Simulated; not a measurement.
# WSe2 (2H monolayer): band gap by G0W0 on HSE06

How far does one-shot GW move the HSE06 gap of WSe2 (2H monolayer)?

Main program and level: unnamed code; HSE06, then G0W0 on it, plane waves, PAW.

**Experimental background.**

- Gap 2.08 ± 0.1 eV: quasiparticle gap from STS; scanning tunnelling spectroscopy; 77 K; monolayer on graphite (HOPG) (“Determination of band alignment in the single layer MoS2/WSe2 heterojunction”, 2014, arxiv:1406.5137).

- Gap 2.12 ± 0.06 eV: indirect quasiparticle gap, valence K to conduction Q; scanning tunneling spectroscopy; 77 K; monolayer (CVD-grown single layer on graphite) on HOPG graphite (“Probing critical point energies of transition metal dichalcogenides: surprising indirect gap of single layer SL-WSe2”, 2014, arxiv:1412.8487).

- Gap 2.2 ± 0.1 eV: direct quasiparticle gap at K-K; scanning tunneling spectroscopy; 77 K; monolayer (CVD-grown single layer on graphite) on HOPG graphite (“Probing critical point energies of transition metal dichalcogenides: surprising indirect gap of single layer SL-WSe2”, 2014, arxiv:1412.8487).

- Gap 1.7 eV: optical gap, neutral exciton X emission from PL; photoluminescence, 532 nm excitation; 180 K; monolayer (exfoliated monolayer, isolated on SiO2 and on 50-layer phosphorene) on SiO2/Si (“Probing interlayer shear thermal deformation in atomically-thin van der Waals layered materials”, 2022, pmc:9271035).

- Gap 1.728 eV: optical gap, bright neutral exciton X0 (1s) energy from PL; photoluminescence; monolayer (exfoliated monolayer encapsulated in hexagonal BN, cryogenic temperature) (“Filtering the photoluminescence spectra of atomically thin semiconductors with graphene”, 2019, arxiv:1908.10690).

This is a selection; 29 further reports are not listed.

Most raw output is cut from this account.

In doubt: masses and optical values from hybrid runs of this build are listed as unsure (step 3), which bears on the screening that GW takes from such a start.

**1. Starting point**

The cell holds 3 atoms: 1 W and 2 Se. Its edges and angles: a = 3.285 Å, b = 3.285 Å, c = 29.900 Å, α = 90.0°, β = 90.0°, γ = 120.0°. Vacuum lies along c.

Coordinates:

```cif
data_structure
_symmetry_space_group_name_H-M 'P 1'
_symmetry_Int_Tables_number 1
_cell_length_a 3.2850
_cell_length_b 3.2850
_cell_length_c 29.9000
_cell_angle_alpha 90.000
_cell_angle_beta 90.000
_cell_angle_gamma 120.000
_cell_volume 279.43
loop_
_atom_site_label
_atom_site_type_symbol
_atom_site_fract_x
_atom_site_fract_y
_atom_site_fract_z
_atom_site_occupancy
W1 W 0.33333 0.66667 0.50000 1
Se2 Se 0.66667 0.33333 0.55635 1
Se3 Se 0.66667 0.33333 0.44365 1
```

The structure was relaxed with PBE-D3(BJ). The runs that relaxed it are not among those shown. Spin-orbit coupling is left out unless a step names it. The default PAW set here is soft_2. Its files were made with PBE. The Coulomb interaction is cut off across the vacuum.

**2. The starting point: HSE06**

HSE06 mixes in a quarter of exact exchange at short range. Exchange couples all pairs of k points, which makes a full band path dear, so levels are read on the mesh and at chosen points.

This step: DFT, HSE06, plane waves, PAW.

Input file input.yaml:

```yaml
crystal:
  lattice:
    - [3.2849898765, 0.0, 0.0]
    - [-1.6424949383, 2.8448846842, 0.0]
    - [0.0, 0.0, 29.9]
  atoms:
    - { symbol: W, position: [0.3333333333, 0.6666666667, 0.5] }
    - { symbol: Se, position: [0.6666666667, 0.3333333333, 0.5563492706] }
    - { symbol: Se, position: [0.6666666667, 0.3333333333, 0.4436507294] }
  periodic: [true, true, false]
kpoints:
  mp_grid: { grid: [6, 6, 1] }
  band_path:
    path:
      - [0.0, 0.0, 0.0]
      - [0.5, 0.0, 0.0]
      - [0.3333333333, 0.3333333333, 0.0]
      - [0.1666666667, 0.1666666667, 0.0]
    npoints: 1
hamiltonian:
  xc: hse06
scf:
  occupations: { method: fixed }
  n_extra_bands: 5
output:
  eigenvalues: true
```

Started as:

```bash
$ dft run input.yaml --threads 3 --pin off --max-ram 92160MiB --backend cuda --events-out ev --progress --plain --runs-dir out --devices 1 --max-vram 13GiB  # rebuilt from the run's record
```

Elapsed: 21 s, on 1 × NVIDIA H100 80GB HBM3 (shared by 6 runs) with 3 threads of AMD EPYC 7R13 (Zen 3), shared host; peak memory 1.4 GiB; 27 s of CPU time.

This step gave:

```yaml
gap: 2.153 eV
valence_top_at: K
conduction_bottom_at: K
least_direct_gap: 2.153 eV
cell_height: 29.9 Å
thickness_between_outer_atoms: 3.370 Å
ionisation_potential_top_face: 5.440 eV
electron_affinity_top_face: 3.287 eV
exact_exchange_fraction: 0.25
```

The gap is direct, at (0.333, 0.333, 0.000).

**3. One-shot GW**

Now the one-shot GW correction: screening in the RPA, then the self-energy of the levels asked for.

This step: G0W0 on HSE06, plane waves, PAW.

input.yaml, the sections that differ from step 2:

```yaml
kpoints:
  mp_grid: { grid: [9, 9, 1] }
scf:
  occupations: { method: fixed }
gw:
  n_empty_bands: 251
  ecut_chi: 54
  qp_bands: [v2, c2]
  qp_kpoints: band_edges
  screening: { model: contour_deformation }
# crystal, hamiltonian: as in step 2
# output: removed
```

Run time: 88 s. Hardware: 1 × NVIDIA H100 80GB HBM3 (shared by 6 runs) with 3 threads; peak memory 2.2 GiB; 2.1 min of CPU time.

Numbers from this step:

| Quantity | Value |
| --- | --- |
| bands summed | 274 |
| plane waves in the screening matrix | 209 |
| q-points in the mesh | 81 |
| G0W0 gap on the mesh | 2.652 eV |
| k of the valence top | 0.3333, 0.3333, 0 |
| k of the conduction bottom | 0.3333, 0.3333, 0 |
| starting gap on the mesh | 2.145 eV |
| Z at the valence top | 0.7670 |
| Z at the conduction bottom | 0.7637 |
| least direct G0W0 gap on the computed points | 2.652 eV |

The gap on the mesh goes from 2.14 eV to 2.65 eV, a correction of +0.51 eV. Between the two edge states, bare exchange in place of the xc potential would open the gap by 4.16 eV, and correlation takes back 3.65 eV.

Limits: finite bands, cutoff and mesh; coarse mesh for a sheet; no spin-orbit coupling. v1 is the top filled band, c1 the lowest empty one. Levels before and after the correction, in eV, zero at the valence-band top of each column:

```csv
,conduction bottom,valence top
HSE06,2.15,0.00
G0W0,2.65,0.00
```

```csv
,level,occupation,energy (eV)
HSE06,(0.333 0.333 0) v2,2,-2.788
HSE06,(0.333 0.333 0) v1,2,0.000
HSE06,(0.333 0.333 0) c1,0,2.145
HSE06,(0.333 0.333 0) c2,0,3.442
G0W0,(0.333 0.333 0) v2,2,-2.748
G0W0,(0.333 0.333 0) v1,2,0.000
G0W0,(0.333 0.333 0) c1,0,2.652
G0W0,(0.333 0.333 0) c2,0,3.824
```

How the two edges are built up, in eV (the quasiparticle level is the starting level plus Σx plus Σc less Vxc):

```csv
run,edge,start,Σx,Σc,Vxc,Z,QP
G0W0,valence top,-5.44,-18.25,0.47,-17.91,0.77,-5.31
G0W0,conduction bottom,-3.29,-15.51,-3.18,-19.32,0.76,-2.66
```

For a hybrid start, Vxc holds its share of exact exchange.

**4. Summary of results**

```yaml
hse06_gap: 2.15 eV, direct
g0w0_gap_on_the_mesh: 2.65 eV, from k = (0.333, 0.333, 0.000) to k = (0.333, 0.333, 0.000)
gw_settings: 9×9×1 mesh, 251 empty bands, screening to 54 eV
known_limits: not at the basis limit; coarse mesh for a sheet; no spin-orbit coupling
```

**Reading.** G0W0 changes the gap by +0.51 eV, from 2.14 eV to 2.65 eV on the mesh: the valence edge shifts by +0.13 eV and the conduction edge by +0.63 eV on the run's own scale; in a sheet such absolute shifts are far from their band limit. Z is 0.77 and 0.76 at the edges, as usual for well-defined quasiparticles. The GW step took 88 s, about 4.1 times the 21 s of the HSE06 step. Bands and cutoff are finite, so the gap is not at the basis limit. The miss can reach some tenths of an eV and take either sign; the mesh is an error of its own. Against experiment, by G0W0@HSE06: the gap of 2.65 eV lies +0.57 eV from the measured 2.08 ± 0.1 eV (electronic, 77 K, on graphite (HOPG), 2014); the gap of 2.65 eV lies +0.53 eV from the measured 2.12 ± 0.06 eV (indirect, 77 K, on HOPG graphite, 2014); the direct gap of 2.65 eV lies +0.45 eV from the measured 2.2 ± 0.1 eV (electronic, 77 K, on HOPG graphite, 2014); the direct gap of 2.65 eV lies +0.95 eV from the measured 1.7 eV (exciton, 180 K, on SiO2/Si, 2022); the direct gap of 2.65 eV lies +0.92 eV from the measured 1.728 eV (exciton, encapsulated, 2019). An exciton line or allowed optical edge lies below the quasiparticle gap by the binding energy; a forbidden edge can push the onset above it. The computed sheet is free-standing; a substrate or cover screens it further and lowers both gap and binding, while the exciton line moves little. The calculation has static nuclei and no excitons; a measured gap holds zero-point and thermal motion, which mostly lowers it. With atoms this heavy the missing spin-orbit coupling can matter too. The mesh in the plane is coarse for a sheet; gap and any exciton binding can still move on denser ones.

[Paths, hosts, dates, memory and timing lines, banners, echoed tables and standing remarks are left out of the program output.]

[Logs are printed without paths, hosts, clocks, repeated set-up lines and the standing remarks that a program may print on its own settings, such as how far it seeks lower states.]

[Runs of the session that timed out or met a known fault of the program may be left out.]

[Cells called generated may have been cut or substituted from an entry of the Crystallography Open Database or the Materials Project.]

[Hosts, paths, dates, database ids (printed as entryN), source tags and the programs' standing remarks are cut or masked in the printed files.]
